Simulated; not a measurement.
# PPbS3 (P2_1/c): G0W0 under other settings

A base run on PPbS3 (P2_1/c), then changed inputs.

Calculated with an electronic-structure code; G0W0 on LDA, plane waves, PAW.

### Step 1. Starting point

The structure is monoclinic, space group P2_1/c (No. 14). Conventional cell: a = 6.720 Å, b = 7.542 Å, c = 11.402 Å, α = 90.00°, β = 124.42°, γ = 90.00°. Nearest to P lie 3 S at 2.02 to 2.03 Å and 1 P at 2.23 Å. Pb has 8 S at 3.01 to 3.22 Å nearest. S has 1 P at 2.02 Å and 3 Pb at 3.13 to 3.22 Å nearest. S has 1 P at 2.03 Å and 3 Pb at 3.05 to 3.19 Å nearest. Nearest to S lie 1 P at 2.02 Å and 2 Pb at 3.01 to 3.04 Å. Farther neighbours and most contacts between anions are not listed.

The cell and positions are those that the Materials Project relaxed with its own functionals (PBE, PBE+U or r2SCAN), kept fixed. Spin-orbit coupling is left out unless a step names it. The default PAW set here is soft_2. Its files were made with PBE.

### Step 2. The base run: 2×2×2 mesh, 429 empty bands, screening to 54 eV

G0W0 replaces the xc potential by the self-energy, built once from these orbitals. Only a window of levels is corrected, while the sums run over the empty bands that the input names.

File input.yaml:

```yaml
crystal:
  lattice:
    - [6.7201288317, 0.0, 0.0]
    - [0.0, 7.54168117, 0.0]
    - [-6.4445218151, 0.0, 9.405765524]
  atoms:
    - { symbol: P, position: [0.37214592, 0.39146235, 0.93454498] }
    - { symbol: P, position: [0.37214592, 0.10853765, 0.43454498] }
    - { symbol: P, position: [0.62785408, 0.60853765, 0.06545502] }
    - { symbol: P, position: [0.62785408, 0.89146235, 0.56545502] }
    - { symbol: Pb, position: [0.28345885, 0.87921129, 0.74889523] }
    - { symbol: Pb, position: [0.71654115, 0.37921129, 0.75110477] }
    - { symbol: Pb, position: [0.71654115, 0.12078871, 0.25110477] }
    - { symbol: Pb, position: [0.28345885, 0.62078871, 0.24889523] }
    - { symbol: S, position: [0.77680233, 0.80977658, 0.46243223] }
    - { symbol: S, position: [0.41051231, 0.79992893, 0.05934958] }
    - { symbol: S, position: [0.41051231, 0.70007107, 0.55934958] }
    - { symbol: S, position: [0.22319767, 0.30977658, 0.03756777] }
    - { symbol: S, position: [0.1348319, 0.49586517, 0.74069272] }
    - { symbol: S, position: [0.1348319, 0.00413483, 0.24069272] }
    - { symbol: S, position: [0.58948769, 0.20007107, 0.94065042] }
    - { symbol: S, position: [0.22319767, 0.19022342, 0.53756777] }
    - { symbol: S, position: [0.8651681, 0.50413483, 0.25930728] }
    - { symbol: S, position: [0.58948769, 0.29992893, 0.44065042] }
    - { symbol: S, position: [0.8651681, 0.99586517, 0.75930728] }
    - { symbol: S, position: [0.77680233, 0.69022342, 0.96243223] }
kpoints:
  mp_grid: { grid: [2, 2, 2] }
hamiltonian:
  xc: lda
scf:
  occupations: { method: fixed }
gw:
  n_empty_bands: 429
  ecut_chi: 54
  qp_bands: [v4, c4]
  qp_kpoints: band_edges
  screening: { model: contour_deformation }
```

On the command line:

```
> dft run input.yaml --threads 24 --pin off --max-ram 82944MiB --backend cuda --events-out ev --progress --plain --runs-dir out --devices 1 --max-vram 78GiB
```

Numbers of over 12 decimals in the logs are rounded to 6 here.

Log:

```text
GPUs: using 1 of 1 available (devices: 1).
Engine: dft, aarch64-unknown-linux-gnu
Pseudopotentials: kind: paw
Pseudopotential: P, paw, valence charge 5, recommended cutoff 420 eV (normal), P.paw
Pseudopotential: Pb, paw, valence charge 14, recommended cutoff 420 eV (normal), Pb.paw
Pseudopotential: S, paw, valence charge 6, recommended cutoff 420 eV (normal), S.paw
Functional definition: SPW92
  exchange = slater_x
  correlation = pw_c
[...]
Crystal: 20 atoms, lattice volume = 476.694 Å³
Basis set: ecut = 420 eV, 9317 PW (Γ)
Bands: 94, of which v1, the nominal top of the filled ones, is band 74 counted from 1 (73 counted from 0)
Symmetry: 4 space group operations
Space group: P21/c (ITA 14), of the structure as read, at distance tolerance 7.8e-5 Å
k-points: 8
Non-local potential: P, projectors of the file, l = 0: 2, l = 1: 2, l = 2: 2
Non-local potential: Pb, projectors of the file, l = 0: 2, l = 1: 2, l = 2: 2, l = 3: 2
Non-local potential: S, projectors of the file, l = 0: 2, l = 1: 2, l = 2: 2
PAW form: soft (Blöchl's): semilocal exchange-correlation on the pseudo side does not see the compensation charge
PAW frozen core: P, regenerated for the run's functional, and the local potential with it (the file was generated under x = pbe(κ = 0.804, μ = 0.219515), c = pbe(β = 0.066725))
PAW frozen core: Pb, regenerated for the run's functional, and the local potential with it (the file was generated under x = pbe(κ = 0.804, μ = 0.219515), c = pbe(β = 0.066725))
PAW frozen core: S, regenerated for the run's functional, and the local potential with it (the file was generated under x = pbe(κ = 0.804, μ = 0.219515), c = pbe(β = 0.066725))
PAW one-centre angular grid: P, 110 points (default); XC on 64 Gauss nodes
PAW one-centre angular grid: Pb, 590 points (default); XC on 64 Gauss nodes
PAW one-centre angular grid: S, 110 points (default); XC on 64 Gauss nodes
Initial density: superposition of atomic densities (neutral atoms: chi_scale 0, normalization atom), corrected by the library's trained network
Initial wavefunctions: pseudopotential atomic-orbital guess
[...]
Functional: x = slater, c = lda
SCF iter   1: F=—  HF=-59756.075999 eV  |F-HF|=—  |Δ(HF+E_count)|=         —  Δρ=5.93e-3  dr2=2.03e-1  ethr=1.77e-3  ⟨swp⟩=5.9  Hψ=2982  notcnv=0  defer=138
preconditioner: auto → Resta (q_TF=auto, 2.245 Å⁻¹)  ε∞=3.9  [insulator: Δε(μ)=2.178 eV  Ē_g=12.117 eV  n_scr=94 (ndim 8)  ℏωp=20.7 eV  f_vac=0.012  ε∞_Penn≈3.9]
SCF iter   2: F=—  HF=-59756.016216 eV  |F-HF|=—  |Δ(HF+E_count)|=   5.98e-2  Δρ=2.85e-3  dr2=3.39e-2  ethr=1.37e-4  ⟨swp⟩=2.1  Hψ=1174  notcnv=0  defer=144
SCF iter   3: F=—  HF=-59756.006671 eV  |F-HF|=—  |Δ(HF+E_count)|=   9.54e-3  Δρ=7.94e-4  dr2=3.46e-3  ethr=2.29e-5  ⟨swp⟩=3.6  Hψ=1197  notcnv=0  defer=144
SCF iter   4: F=—  HF=-59756.005994 eV  |F-HF|=—  |Δ(HF+E_count)|=   6.77e-4  Δρ=1.95e-4  dr2=2.37e-4  ethr=2.34e-6  ⟨swp⟩=2.2  Hψ=1019  notcnv=0  defer=144
SCF iter   5: F=—  HF=-59756.006010 eV  |F-HF|=—  |Δ(HF+E_count)|=   1.61e-5  Δρ=5.31e-5  dr2=2.52e-5  ethr=1.60e-7  ⟨swp⟩=2.9  Hψ=1406  notcnv=0  defer=144
SCF iter   6: F=—  HF=-59756.006010 eV  |F-HF|=—  |Δ(HF+E_count)|=   1.81e-8  Δρ=1.77e-5  dr2=2.42e-6  ethr=1.70e-8  ⟨swp⟩=2.0  Hψ=955  notcnv=0  defer=144
SCF iter   7: F=-59756.006011 eV  HF=-59756.006011 eV  |F-HF|=1.85e-8  |Δ(HF+E_count)|=   7.67e-7  Δρ=3.26e-6  dr2=8.24e-8  ethr=6.76e-11  ⟨swp⟩=12.9  Hψ=4633  notcnv=0
SCF 1 converged in 7 iterations: F = -59756.006011 eV  dr2 = 8.24e-8
[...]
NSCF: frozen V_eff on 8 k-points
[...]
NSCF: frozen V_eff on 8 k-points
G₀W₀ screening: q 1/8
[... further progress lines ...]
[...]
NSCF: frozen V_eff on 1 k-points
[...]
SCF converged after 7 iterations
[...]
0    78      8.2430    -8.8243    -3.6741   -13.3831  0.7767     9.1406     9.1276  root
     1    71      4.9979   -17.7639     2.4705   -15.2230  0.7425     4.9274     4.9275  root
     1    72      4.9979   -17.7639     2.4705   -15.2230  0.7425     4.9274     4.9275  root
     1    73      5.1339   -17.7427     2.3810   -15.3188  0.7443     5.0911     5.0911  root
     1    74      5.1339   -17.7427     2.3810   -15.3188  0.7443     5.0911     5.0911  root
     1    75      8.0417    -8.6395    -3.5506   -13.0552  0.7788     8.9188     8.9067  root
     1    76      8.0417    -8.6395    -3.5506   -13.0552  0.7788     8.9188     8.9067  root
     1    77      8.2289    -8.9650    -3.6588   -13.5201  0.7757     9.1385     9.1251  root
[...]
7    75      8.0922    -8.9323    -3.4413   -13.1953  0.7778     8.9249     8.9138  root
     7    76      8.0922    -8.9323    -3.4413   -13.1953  0.7778     8.9249     8.9138  root
     7    77      8.4362    -8.3660    -3.6521   -12.8492  0.7764     9.2793     9.2672  root
     7    78      8.4362    -8.3660    -3.6521   -12.8492  0.7764     9.2793     9.2672  root
```

Wall time 6.7 s (1 × NVIDIA GB200 (shared by 2 runs) with 24 threads of Arm Neoverse V2, shared host); peak memory 2.4 GiB.

Numbers from this step:

* bands summed: 503
* RPA ε∞ on this mesh (eigenvalues): 7.638, 7.951, 8.192
* plane waves in the screening matrix: 423
* q-points in the mesh: 8
* G0W0 gap on the mesh: 3.036 eV
* k of the valence top: 0, -0.5, 0
* k of the conduction bottom: -0.5, 0, 0
* starting gap on the mesh: 2.249 eV
* Z at the valence top: 0.7500
* Z at the conduction bottom: 0.7809
* least direct G0W0 gap on the computed points: 3.064 eV

The gap on the mesh goes from 2.25 eV to 3.04 eV, a correction of +0.79 eV. Between the two edge states, bare exchange in place of the xc potential would open the gap by 6.22 eV, and correlation takes back 5.43 eV.

### Step 3. Variant: static remainder

This step: G0W0 on LDA, plane waves, norm-conserving pseudopotentials.

Changes to input.yaml since step 2:

```diff
@@ -30,2 +30,3 @@
   xc: lda
+  pseudopotentials: { kind: nc }
 scf:
@@ -33,4 +34,4 @@
 gw:
-  n_empty_bands: 429
-  ecut_chi: 54
+  n_empty_bands: 503
+  ecut_chi: 100
   qp_bands: [v4, c4]
@@ -38 +39,2 @@
   screening: { model: contour_deformation }
+  static_remainder: true
```

Log:

```text
Warning: gw takes pair_densities: pseudo, which can misplace gaps by tens of per cent, since gw.static_remainder lacks the terms of the atoms
GPUs: using 1 of 1 available (devices: 1).
[...]
Crystal: 20 atoms, lattice volume = 476.694 Å³
Basis set: ecut = 761.918815 eV, 22749 PW (Γ)
Bands: 94, of which v1, the nominal top of the filled ones, is band 74 counted from 1 (73 counted from 0)
Symmetry: 4 space group operations
[...]
k-points: 8
[...]
SCF iter   1: F=—  HF=-12026.562522 eV  |F-HF|=—  |Δ(HF+E_count)|=         —  Δρ=3.75e-2  dr2=8.41e0  ethr=3.10e-3  ⟨swp⟩=6.1  Hψ=3103  notcnv=0  defer=133
[...]
SCF iter   9: F=-12023.910130 eV  HF=-12023.910130 eV  |F-HF|=1.84e-8  |Δ(HF+E_count)|=   8.34e-9  Δρ=1.96e-6  dr2=2.67e-8  ethr=6.76e-11  ⟨swp⟩=16.0  Hψ=4773  notcnv=0
SCF 1 converged in 9 iterations: F = -12023.910130 eV  dr2 = 2.67e-8
[...]
NSCF: frozen V_eff on 8 k-points
[...]
G₀W₀ screening: q 1/8
[... further progress lines ...]
[...]
SCF converged after 9 iterations
Free energy (F): -12023.910130 eV
[...]
Internal energy: -12023.910130 eV  (E = F + TS)
E sigma→0 (E₀):  -12023.910130 eV
Fermi energy:    5.325008 eV
[...]
0    78      8.3628    -7.3824    -3.7510   -11.2887  0.7722     8.5185     8.5182  root
     1    71      5.1195   -15.7675     2.1243   -12.8333  0.7354     4.2962     4.3096  root
     1    72      5.1195   -15.7675     2.1243   -12.8333  0.7354     4.2962     4.3096  root
     1    73      5.2569   -15.7055     2.0373   -12.8674  0.7371     4.4436     4.4561  root
     1    74      5.2569   -15.7055     2.0373   -12.8674  0.7371     4.4436     4.4561  root
     1    75      8.1599    -7.4060    -3.5378   -11.0781  0.7748     8.2945     8.2942  root
     1    76      8.1599    -7.4060    -3.5378   -11.0781  0.7748     8.2945     8.2942  root
     1    77      8.3466    -7.4201    -3.7246   -11.3049  0.7711     8.5072     8.5069  root
[...]
7    75      8.2080    -7.5346    -3.4334   -11.0621  0.7737     8.3022     8.3020  root
     7    76      8.2080    -7.5346    -3.4334   -11.0621  0.7737     8.3022     8.3020  root
     7    77      8.5544    -7.0016    -3.7189   -10.8710  0.7721     8.7052     8.7049  root
     7    78      8.5544    -7.0016    -3.7189   -10.8710  0.7721     8.7052     8.7049  root
```

Wall time 11 s (1 × NVIDIA GB200 (shared by 2 runs) with 24 threads); peak memory 4.7 GiB; 42 s of CPU time.

Against the base:

```tsv
setting	base	variant
files	default PAW	norm-conserving
empty bands	429	503
screening cutoff (eV)	54	100
static remainder	-	true
```

```tsv
quantity	variant	base
starting gap on the mesh	2.244	2.249
G0W0 gap on the mesh	3.155	3.036
least direct G0W0 gap on the computed points	3.201	3.064
Z at the valence top	0.743	0.750
Z at the conduction bottom	0.777	0.781
```

### Step 4. Summary of results

- base: 3.04 eV, 6.7 s
- static remainder: 3.16 eV, 11 s

What this shows: Static remainder: the gap moves by +0.12 eV (the plane-wave cutoff goes from 420 to 761.919 eV); such settings are too crude to quote. The variant differs from the base in files, empty bands, screening cutoff and static remainder together, so the change can't be laid to one of them. This option needs pseudo pair densities, which the log warns can misplace gaps. All runs here use a coarse mesh and modest cutoffs; they test settings and are not final values. The 2×2×2 mesh is coarse for this cell (its supercell is 13 Å along the shortest edge). The RPA ε∞ on it, from the LDA start, is 7.64, 7.95 and 8.19; such meshes misread the long-range screening, most where the gap is narrow. Where an edge is built on 6p states of lead, bismuth or thallium, scalar-relativistic gaps usually stand too wide, by a few tenths to over one eV. The many-body steps are scalar-relativistic: spin-orbit coupling is not in them.

[Paths, hosts, dates, memory and timing lines, banners, echoed tables and standing remarks are left out of the program output.]

[Logs are printed without paths, hosts, clocks, repeated set-up lines and the standing remarks that a program may print on its own settings, such as how far it seeks lower states.]

[Runs of the session that timed out or met a known fault of the program may be left out.]

[Cells called generated may have been cut or substituted from an entry of the Crystallography Open Database or the Materials Project.]

[Hosts, paths, dates, database ids (printed as entryN), source tags and the programs' standing remarks are cut or masked in the printed files.]
